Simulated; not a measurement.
# CeAg2Ge2: Hubbard U from linear response

Wanted: U for Ce in CeAg2Ge2 without fitting to experiment, with its cost and its spread between recipes.

Main program and level: unnamed code; functionals named at each step; plane waves, U on orthogonalised atomic orbitals unless named otherwise, collinear spin, no spin–orbit coupling.

In doubt: a part-filled 4f shell, where there is one, can sit in one of many states, so energies may not be the lowest and differences between runs may mislead.

## (1) Starting point

It takes space group I4/mmm (No. 139, tetragonal). Conventional cell: a = 4.300 Å, b = 4.300 Å, c = 10.980 Å, α = 90.00°, β = 90.00°, γ = 90.00°. Nearest to Ce lie 8 Ge at 3.31 Å and 8 Ag at 3.49 Å. Nearest to Ag lie 4 Ge at 2.58 Å and 4 Ag at 3.04 Å and 4 Ce at 3.49 Å. Nearest to Ge lie 4 Ag at 2.58 Å and 1 Ge at 2.64 Å and 4 Ce at 3.31 Å. Farther neighbours are not listed.

Open 4f shells have many stationary orbital fillings and no spin–orbit coupling acts here, so energy differences of a few meV can stem from the filling and not from the order.

## (2) Choosing the state

The response depends on the magnetic state, so a state is chosen first, with a typed U.

2 starts were run under PBE with U = 6.12 eV on Ce f, ortho-atomic projectors; the order “parallel +” is taken and shown, though another start lies 0.1 meV an atom lower. The two lowest lie within 0.1 meV an atom, so the choice between them is open. Energies are taken at zero occupation width.

File input.yaml:

```yaml
crystal:
  lattice:
    - [-2.15, 2.15, 5.49]
    - [2.15, -2.15, 5.49]
    - [2.15, 2.15, -5.49]
  atoms:
    - { symbol: Ce, position: [0.0, 0.0, 0.0], spin: 1.0 }
    - { symbol: Ag, position: [0.75, 0.25, 0.5] }
    - { symbol: Ag, position: [0.25, 0.75, 0.5] }
    - { symbol: Ge, position: [0.38, 0.38, 0.0] }
    - { symbol: Ge, position: [0.62, 0.62, 0.0] }
magnetization:
  spin_polarized: true
kpoints:
  mp_grid: { grid: [10, 10, 10] }
hamiltonian:
  xc: pbe
  hubbard:
    sites: [{ species: Ce, l: f, u_eff: 6.12 }]
    projectors: ortho-atomic
scf:
  occupations: { method: fermi_dirac, width: 0.1 }
output:
  eigenvalues: true
```

On the command line:

```bash
> dft run input.yaml --threads 4 --pin off --max-ram 8192MiB --backend cpu --events-out ev --progress --plain --runs-dir out
```

Numbers of over 12 decimals in the logs are rounded to 6 here.

Output:

```text
basis.fft_grid_basis auto: the FFT boxes are laid along the combinations [[1, 0, 1], [0, 1, 1], [0, 0, 1]] of the cell's own vectors, 4.300, 4.300 and 6.276 Å long. The dense box has 30×30×45 points. Along the cell's own vectors, as sized, it would have 45×45×45, 2.25 times as many. Of the 16 symmetry operations that the crystal satisfies within crystal.symmetry.tolerance (time reversal apart; of a slab, those that k [...]
band count auto-derived: 49 (N_el = 78.0; filled up to band 39; 48 by the electrons, moments and atoms)
Engine: dft, aarch64-unknown-linux-gnu
Pseudopotentials: kind: paw
Pseudopotential: Ce, paw, valence charge 12, recommended cutoff 420 eV (normal), Ce.paw
Pseudopotential: Ag, paw, valence charge 19, recommended cutoff 420 eV (normal), Ag.paw
Pseudopotential: Ge, paw, valence charge 14, recommended cutoff 420 eV (normal), Ge.paw
Functional definition: PBE
  parameter kappa = 0.804
  parameter beta = 0.066725
  exchange = pbe_x(kappa = kappa, mu = beta*pi^2/3)
  correlation = pbe_c(beta = beta)
Crystal: 5 atoms, lattice volume = 101.510 Å³
Basis set: ecut = 420 eV, 1995 PW (Γ), FFT grids on a1+a3, a2+a3, a3
Bands: 55, of which v1, the nominal top of the filled ones, is band 39 counted from 1 (38 counted from 0)
Symmetry: 16 space group operations
Space group: I4/mmm (ITA 139), of the structure as read, at distance tolerance 4.7e-5 Å
Magnetic group: BNS 139.531 (UNI 1191), of the structure as read, at distance tolerance 4.7e-5 Å
k-points: 102 of 1000
Non-local potential: Ce, projectors of the file, l = 0: 3, l = 1: 2, l = 2: 2, l = 3: 3
[...]
Magnetization: 1.0335 μB (39.5168 up, 38.4832 down)
Absolute magnetization: 1.0923 μB (∫|ρ↑−ρ↓|, with the PAW one-centre terms)
Spin contamination: 0.0507 ħ² per cell (⟨S²⟩ above its minimum at these occupations)
Per-site moments (μB) at R_I (Å): [(1.010031, 1.366930), (-0.00184519, 1.064535), (-0.00184519, 1.064535), (-0.00527125, 1.064535), (-0.00527125, 1.064535)]
Free energy (F): -30347.955192 eV
Harris-Foulkes:  -30347.955192 eV  (|F-HF|=1.61e-8)
Internal energy: -30347.913204 eV  (E = F + TS)
E sigma→0 (E₀):  -30347.934198 eV
Entropy (-TS):   -0.041988 eV (-8.398 meV/atom)
Fermi energy:    14.465809 eV
--- Per-component energies (eV) ---
  E_band       = -752.290697
  E_kinetic    = 1646.394640
  E_local      = -10823.699191  (includes V_loc(G=0)·N_el)
  E_nonlocal   = 955.032013
  E_hartree    = 4865.593307
  E_xc         = -745.615765
  E_vxc        = -849.039135  (∫ρ·V_xc dr)
  E_hubbard    = 0.174505  (on-site DFT+U / exact-exchange correction)
  E_vhub       = -2.868254  (the Hubbard potential's part of the band-sum identity)
  E_paw        = -17320.715855  (= ΣΔE_a)
  E_vpaw       = -1409.300217  (= ΣTr[D̂ρ^β])
  E_aug_tail   = 0.001313  (compensation charges beyond the density's cutoff)
  E_ewald      = -8925.078171
  E_smearing   = -0.041988  (= −TS)
  E_closure    = 0.000000  (closes the sum)
  Σ components = -30347.955192   (vs F -30347.955192, Δ=0.00e0)
--- Band table (eV; the first three rows and the last of 342) ---
  k-point 0 ↑: bands = [... 35 lower, 11.0342, 12.7800, 12.7894, 13.7258, 15.2874, 15.3236, 16.8358, 17.0109, ... 12 higher]
  k-point 1 ↑: bands = [... 35 lower, 11.0246, 12.5550, 12.9137, 13.5121, 14.2735, 15.7681, 17.0477, 17.3061, ... 12 higher]
  k-point 2 ↑: bands = [... 35 lower, 10.9984, 12.2274, 13.0249, 13.1848, 13.3711, 16.6378, 16.8196, 17.0877, ... 12 higher]
  k-point 170 ↓: bands = [... 35 lower, 13.0542, 13.6759, 14.1946, 15.2990, 16.0083, 16.1209, 16.6227, 16.8220, ... 12 higher]
Occupation matrices written to <dir>
[key lines of the parts left out:]
SCF converged after 17 iterations (8 of them in the search for the orbital order of the open f shells)
```

It took 71 s on 4 threads of Arm Neoverse V2, shared host; peak memory 1.6 GiB; 4.6 min of CPU time.

In the SCF lines HF is the Harris–Foulkes energy and dr2 the Hartree energy of the density residual, in eV; the loop may stop once dr2 is under the threshold and the program's other checks hold. Hψ counts applications of the Hamiltonian.

| start | atoms | final state | energy (meV an atom) |
| --- | --- | --- | --- |
| parallel + | 5 | ferromagnetic | 0.0 |
| compensated q=(0,0,1/2) +− | 10 | antiferromagnetic | -0.1 |

Spin moment in the sphere by atom:

| atom | spin moment in the sphere (μB) |
| --- | --- |
| Ce1 | 1.01 |
| Ag2 | 0.00 |
| Ag3 | 0.00 |
| Ge4 | -0.01 |
| Ge5 | -0.01 |

Spin density of the compensated q=(0,0,1/2) +− start:

Spin density in the ab plane at fractional z = 0.000, with atoms of Ce and Ge within 0.2 Å of it.

Ten even steps from '_' (0.0 e/Å³) to '@' (1.5 e/Å³), each cell a mean:
```
%%++__________________________..==
..::____________________________..
__________________________________
__________________________________
__________________________________
__________________________________
__________________________________
__________________________________
__________________________________
__________________________________
__________________________________
__________________________________
__________________________________
__________________________________
__________________________________
--..__________________________::++
@@--__________________________..%%
```
Columns run along a (6.3 Å), rows up along b (6.3 Å). Atoms in or near the plane, at fractional coordinates: Ce at (0.00, 0.00), Ge at (0.38, 0.38), Ge at (0.62, 0.62).

## (3) PBE

A run without U, to see what the plain functional makes of this start.

input.yaml, the sections that differ from step 2:

```yaml
crystal:
  lattice:
    - [-2.15, 2.15, 5.49]
    - [2.15, -2.15, 5.49]
    - [2.15, 2.15, -5.49]
  atoms:
    - { symbol: Ce, position: [0.0, 0.0, 0.0], spin: 1.1 }
    - { symbol: Ag, position: [0.75, 0.25, 0.5] }
    - { symbol: Ag, position: [0.25, 0.75, 0.5] }
    - { symbol: Ge, position: [0.38, 0.38, 0.0] }
    - { symbol: Ge, position: [0.62, 0.62, 0.0] }
hamiltonian:
  xc: pbe
# magnetization, kpoints, scf, output: as in step 2
```

Output:

```text
[...]
Crystal: 5 atoms, lattice volume = 101.510 Å³
Basis set: ecut = 420 eV, 1995 PW (Γ), FFT grids on a1+a3, a2+a3, a3
Bands: 49, of which v1, the nominal top of the filled ones, is band 39 counted from 1 (38 counted from 0)
Symmetry: 16 space group operations
[...]
k-points: 102 of 1000
[...]
Starting moments: Σ|m| = 1.1 μB on 1 of 5 sites
[...]
SCF iter   1: F=—  HF=-30352.823847 eV  |F-HF|=—  |Δ(HF+E_count)|=         —  Δρ=7.56e-2 (↑6.73e-2 ↓7.56e-2)  dr2=2.19e1  dr2_m=2.59e-1  M=0.562 μB ∫|m|=0.585 μB  β_m=0.30  ethr=3.10e-3  ⟨swp⟩=5.3  Hψ=31742  notcnv=0
[...]
SCF iter  15: F=-30348.538202 eV  HF=-30348.538202 eV  |F-HF|=1.23e-8  |Δ(HF+E_count)|=   3.23e-8  Δρ=1.84e-6 (↑1.84e-6 ↓1.14e-6)  dr2=8.12e-9  dr2_m=4.43e-10  M=0.889 μB ∫|m|=0.932 μB  ethr=2.45e-11  ⟨swp⟩=2.1  Hψ=32868  notcnv=0
SCF 1 converged in 15 iterations: F = -30348.538202 eV  dr2 = 8.12e-9
[...]
the search or the solves at the SCF's close seem to have found levels that the self-consistency loop had missed (the run counts 2). By its estimate they hold under 1e-12 electrons; where the run keeps them, the occupations were computed again with them
SCF converged after 15 iterations
Magnetization: 0.8893 μB (39.4446 up, 38.5554 down)
Absolute magnetization: 0.9327 μB (∫|ρ↑−ρ↓|, with the PAW one-centre terms)
[...]
Per-site moments (μB) at R_I (Å): [(0.849733, 1.366930), (-0.000931225, 1.064535), (-0.000931225, 1.064535), (-0.00335949, 1.064535), (-0.00335949, 1.064535)]
Free energy (F): -30348.538202 eV
[...]
Internal energy: -30348.315096 eV  (E = F + TS)
E sigma→0 (E₀):  -30348.426649 eV
Entropy (-TS):   -0.223107 eV (-44.621 meV/atom)
Fermi energy:    14.400095 eV
[...]
--- Band table (eV; the first three rows and the last of 204) ---
  k-point 0 ↑: bands = [... 35 lower, 12.7774, 12.7774, 13.7964, 14.2829, 14.2829, 14.5266, 14.5616, 14.6136, ... 6 higher]
  k-point 1 ↑: bands = [... 35 lower, 12.5361, 12.8830, 13.5435, 13.9376, 14.4436, 14.5410, 14.5725, 14.6895, ... 6 higher]
  k-point 2 ↑: bands = [... 35 lower, 12.1976, 12.9626, 13.2060, 13.3130, 14.5612, 14.5670, 14.5884, 14.7408, ... 6 higher]
  k-point 101 ↓: bands = [... 35 lower, 12.9340, 13.6629, 14.1744, 14.7527, 14.9864, 15.0850, 15.0850, 15.3814, ... 6 higher]
```

Elapsed: 29 s, on 4 threads; peak memory 0.94 GiB.

Numbers from this step:

```yaml
magnetization: 0.889 μB
final_state: ferromagnetic
largest_moment: 0.85 μB
```

## (4) PBE, one cell

The cheapest recipe shifts the site in the one cell.

input.yaml, as its differences from that of step 3:

```diff
@@ -14,5 +14,8 @@
 kpoints:
-  mp_grid: { grid: [10, 10, 10] }
+  mp_grid: { grid: [9, 9, 9] }
 hamiltonian:
   xc: pbe
+  hubbard:
+    sites: [{ species: Ce, l: f, u_eff: linear-response }]
+    projectors: ortho-atomic
 scf:
```

Output:

```text
[...]
davidson cushion auto → off  (block headroom 8 ≥ Hubbard manifold empty extent 7; pin scf.eigensolver.cushion to override)
LR-U cycle 1: input U_eff = [0.000] eV
Crystal: 5 atoms, lattice volume = 101.510 Å³
Basis set: ecut = 420 eV, 1995 PW (Γ), FFT grids on a1+a3, a2+a3, a3
Bands: 48, of which v1, the nominal top of the filled ones, is band 39 counted from 1 (38 counted from 0)
Symmetry: 16 space group operations
[...]
k-points: 75 of 729
[...]
Starting moments: Σ|m| = 1.1 μB on 1 of 5 sites
[...]
iter 1 solved again at ethr=3.04e-2 eV; its pass at ethr=1.00e-1 eV (dr2=2.37e1 eV) is discarded
[...]
SCF iter  12: F=—  HF=-30348.525708 eV  |F-HF|=—  |Δ(HF+E_count)|=   3.83e-3  Δρ=5.67e-4 (↑5.67e-4 ↓3.95e-4)  dr2=5.71e-5  dr2_m=2.01e-4  M=0.800 μB ∫|m|=0.843 μB  β_m=0.30  ethr=8.30e-8  ⟨swp⟩=5.7  Hψ=33161  notcnv=0
[...]
eigensolver tolerance schedule: the retry pair's looser diagonalisation over-reported the residual by 0.13 of it (diagonalisation noise at 0.14 of the residual, at the tolerance the schedule requests for it); recorded, not acted on — ethr = c·dr2/N_el stays at c = 1.0e-1
spin-set hold released at iteration 12 (site moments contracting): the magnetisation degrees of freedom join the quasi-Newton model from the next iteration; the mixer history was flushed
SCF iter  13: F=—  HF=-30348.530029 eV  |F-HF|=—  |Δ(HF+E_count)|=   4.32e-3  Δρ=1.35e-3 (↑1.35e-3 ↓5.23e-4)  dr2=8.56e-4  dr2_m=7.96e-4  M=0.821 μB ∫|m|=0.864 μB  β_m=0.65  ethr=7.32e-8  ⟨swp⟩=5.7  Hψ=18378  notcnv=0  defer=2
[...]
SCF iter  29: F=-30348.537860 eV  HF=-30348.537860 eV  |F-HF|=0.00e0  |Δ(HF+E_count)|=  3.64e-12  Δρ=7.81e-8 (↑7.81e-8 ↓1.85e-8)  dr2=8.13e-12  dr2_m=1.37e-12  M=0.884 μB ∫|m|=0.930 μB  ethr=1.65e-12 (applied; sched 1.00e-12)  ⟨swp⟩=2.1  Hψ=13975  notcnv=0
SCF 1 converged in 29 iterations: F = -30348.537860 eV  dr2 = 8.13e-12
[...]
Starting moments: Σ|m| = 1.1 μB on 1 of 5 sites; this step starts from the density that it was given
[...]
SCF 2 converged in 14 iterations: F = -30348.523122 eV  dr2 = 1.14e-12
LR-U cycle 1: largest |computed − input| of the U and V asked for = 5.1940 eV
LR-U result after 1 cycle(s), on one cell, whose images are shifted too, at d_alpha = 0.0125 eV:
  orbit [0]: n₀ = 1.1801, χ₀ = -1.0452 eV⁻¹, χ = -0.1626 eV⁻¹, U = 5.194 eV (written back: yes)
Signs of the perturbation — each orbit's converged response is one sign's alone; on orbit [0], the minus sign is not solved: the plus sign's trace and free energy read its response alike
[...]
SCF 3 converged in 19 iterations: F = -30347.983708 eV  dr2 = 2.41e-8
Symmetry: 8 space group operations
k-points: 105 of 729
[...]
SCF 4 converged in 3 iterations: F = -30347.983707 eV  dr2 = 5.19e-8
an SCF along what the orbitals of the run's state read of its open shells (or to have them read: on a GPU, or by another smearing), with 8 of the crystal's symmetry operations given up (105 k-points in place of 75), reached no lower state that the run goes on to. This is no proof of a minimum
SCF converged after 19 iterations
Magnetization: 1.0038 μB (39.5019 up, 38.4981 down)
Absolute magnetization: 1.0723 μB (∫|ρ↑−ρ↓|, with the PAW one-centre terms)
[...]
Per-site moments (μB) at R_I (Å): [(0.997581, 1.366930), (-0.00227965, 1.064535), (-0.00227965, 1.064535), (-0.00594479, 1.064535), (-0.00594479, 1.064535)]
Free energy (F): -30347.983708 eV
[...]
Internal energy: -30347.941364 eV  (E = F + TS)
E sigma→0 (E₀):  -30347.962536 eV
Entropy (-TS):   -0.042344 eV (-8.469 meV/atom)
Fermi energy:    14.464352 eV
[...]
--- Band table (eV; the first three rows and the last of 150) ---
  k-point 0 ↑: bands = [... 35 lower, 11.4348, 12.7805, 12.7805, 13.7796, 15.2364, 15.2364, 16.7381, 16.7875, ... 5 higher]
  k-point 1 ↑: bands = [... 35 lower, 11.4151, 12.5154, 12.9671, 13.5133, 14.1298, 15.7457, 16.8833, 16.9104, ... 5 higher]
  k-point 2 ↑: bands = [... 35 lower, 11.4025, 12.1705, 13.0747, 13.1395, 13.2869, 16.5329, 16.7512, 16.8990, ... 5 higher]
  k-point 74 ↓: bands = [... 35 lower, 13.0987, 13.7496, 14.4634, 15.0104, 16.0141, 16.1766, 16.6109, 16.8848, ... 5 higher]
Occupation matrices written to <dir>
```

Elapsed: 1.9 min, on 4 threads; peak memory 2.4 GiB.

Bare and screened response, and U:

| site | electrons | χ₀ (1/eV) | χ (1/eV) | U (eV) |
| --- | --- | --- | --- | --- |
| Ce1 | 1.180 | -1.045 | -0.1626 | 5.19 |

For Ce1 the on-site elements alone give 1/χ₀ − 1/χ = 5.19 eV, the inverses of the full matrices 5.19 eV, and the program reports 5.19 eV. The state, moments and gap printed next belong to the closing SCF at this U.

This step gave:

```
magnetization  : 1.004 μB
final state    : ferromagnetic
largest moment : 0.998 μB
```

U on Ce is 5.19 eV. All images of the site are shifted together here, so the value is not converged.

## (5) PBE, q-mesh 2×2×2

A mesh of wavevectors stands for a supercell in which the shifted site is farther from its images.

input.yaml, as its differences from that of step 4:

```diff
@@ -14,3 +14,3 @@
 kpoints:
-  mp_grid: { grid: [9, 9, 9] }
+  mp_grid: { grid: [10, 10, 10] }
 hamiltonian:
@@ -20,2 +20,3 @@
     projectors: ortho-atomic
+    lr: { qmesh: [2, 2, 2] }
 scf:
```

Output:

```text
[...]
LR-U cycle 1: input U_eff = [0.000] eV
Crystal: 5 atoms, lattice volume = 101.510 Å³
Basis set: ecut = 420 eV, 1995 PW (Γ), FFT grids on a1+a3, a2+a3, a3
Bands: 48, of which v1, the nominal top of the filled ones, is band 39 counted from 1 (38 counted from 0)
Symmetry: 16 space group operations
[...]
k-points: 102 of 1000
[...]
Starting moments: Σ|m| = 1.1 μB on 1 of 5 sites
[...]
SCF iter  30: F=-30348.538202 eV  HF=-30348.538202 eV  |F-HF|=1.09e-11  |Δ(HF+E_count)|=  3.64e-12  Δρ=3.57e-8 (↑3.57e-8 ↓6.80e-9)  dr2=1.15e-12  dr2_m=3.29e-13  M=0.889 μB ∫|m|=0.932 μB  ethr=1.65e-12 (applied; sched 1.00e-12)  ⟨swp⟩=2.0  Hψ=19001  notcnv=0
SCF 1 converged in 30 iterations: F = -30348.538202 eV  dr2 = 1.15e-12
[...]
LR-U reference ψ shed before the perturbed-orbit SCFs — 0.29 GiB of wavefunction and exchange-operator storage released
NSCF: frozen V_eff on 102 k-points
[...]
DFPT response loops at q = (0, -0.5, 0) (fractional): preconditioner auto → Kerker (q_TF=auto, 2.611 Å⁻¹) (partly filled bands, converged f_vac=0.001); β = 1.00, the filter's whole step (`scf.mixing.beta` (0.30) is not read by the response loops under this deck's `scf.mixing.preconditioner`; to damp them name `kerker` or `kerker_dos`, under which they read `scf.mixing.beta`, and type it under 1.00, their step now; both keys bind the ground state too); Broyden in place of MSR1
[...]
LR-U cycle 1: largest |computed − input| of the U and V asked for = 5.7489 eV
LR-U result after 1 cycle(s), on the 2×2×2 q mesh at shift [0, 0, 0]:
[...]
q = [0.0000, 0.0000, 0.0000], weight 0.1250: sites [0] shifted on 102 pairs of k-points with 60 bands, 8 passes, the loops' stops and last bands leave some 7.8e-5 eV⁻¹ in χ
[...]
SCF 2 converged in 18 iterations: F = -30347.966448 eV  dr2 = 1.23e-8
Symmetry: 8 space group operations
k-points: 144 of 1000
[...]
SCF 3 converged in 4 iterations: F = -30347.966448 eV  dr2 = 5.97e-9
[...]
SCF converged after 18 iterations
Magnetization: 1.0061 μB (39.5031 up, 38.4969 down)
Absolute magnetization: 1.0733 μB (∫|ρ↑−ρ↓|, with the PAW one-centre terms)
[...]
Per-site moments (μB) at R_I (Å): [(0.999228, 1.366930), (-0.0021692, 1.064535), (-0.0021692, 1.064535), (-0.00580045, 1.064535), (-0.00580045, 1.064535)]
Free energy (F): -30347.966448 eV
[...]
Internal energy: -30347.925418 eV  (E = F + TS)
E sigma→0 (E₀):  -30347.945933 eV
Entropy (-TS):   -0.041030 eV (-8.206 meV/atom)
Fermi energy:    14.477164 eV
[...]
--- Band table (eV; the first three rows and the last of 204) ---
  k-point 0 ↑: bands = [... 35 lower, 11.1449, 12.7805, 12.7805, 13.7777, 15.2686, 15.2686, 16.7846, 16.9030, ... 5 higher]
  k-point 1 ↑: bands = [... 35 lower, 11.1324, 12.5558, 12.9350, 13.5514, 14.2710, 15.7070, 16.9964, 17.1461, ... 5 higher]
  k-point 2 ↑: bands = [... 35 lower, 11.1225, 12.2290, 13.0944, 13.2088, 13.3786, 16.5127, 16.7725, 17.0663, ... 5 higher]
  k-point 101 ↓: bands = [... 35 lower, 13.0423, 13.6374, 14.0767, 15.2894, 16.1203, 16.1203, 16.6033, 16.9675, ... 5 higher]
Occupation matrices written to <dir>
```

Elapsed: 13 min, on 4 threads; peak memory 4.8 GiB; 50 min of CPU time.

The response of each shell:

| site | electrons | χ₀ (1/eV) | χ (1/eV) | U (eV) |
| --- | --- | --- | --- | --- |
| Ce1 | 1.180 | -4.748 | -0.1674 | 5.75 |

For Ce1 the on-site elements alone give 1/χ₀ − 1/χ = 5.76 eV, the inverses of the full matrices 5.69 eV, and the program reports 5.75 eV, after an interpolation towards a dense mesh that it makes on unshifted meshes and on single cells of several shells. The state, moments and gap printed next belong to the closing SCF at this U.

This step gave:

| Property | Result |
| --- | --- |
| magnetization | 1.006 μB |
| final state | ferromagnetic |
| largest moment | 0.999 μB |

U on Ce is 5.75 eV here against 5.19 eV (+11 %) in the run that differs in the way the response is sampled and in its k-mesh (PBE, one cell), at 6.7 times its CPU time. Only one of the two values carries the program's interpolation, which is part of the difference.

[end of part 1 of 2]

[Logs and program files are shortened in this print: banners, set-up blocks, solver, clock and traceback lines can be left out without a mark of their own.]

[Logs are printed without paths, hosts, clocks, repeated set-up lines and the standing remarks that a program may print on its own settings, such as how far it seeks lower states.]

[Hosts, paths, dates, database ids (printed as entryN), source tags and the programs' standing remarks are cut or masked in the printed files.]

[Where a cell is said to come from a database of computed structures, the database is the Materials Project.]
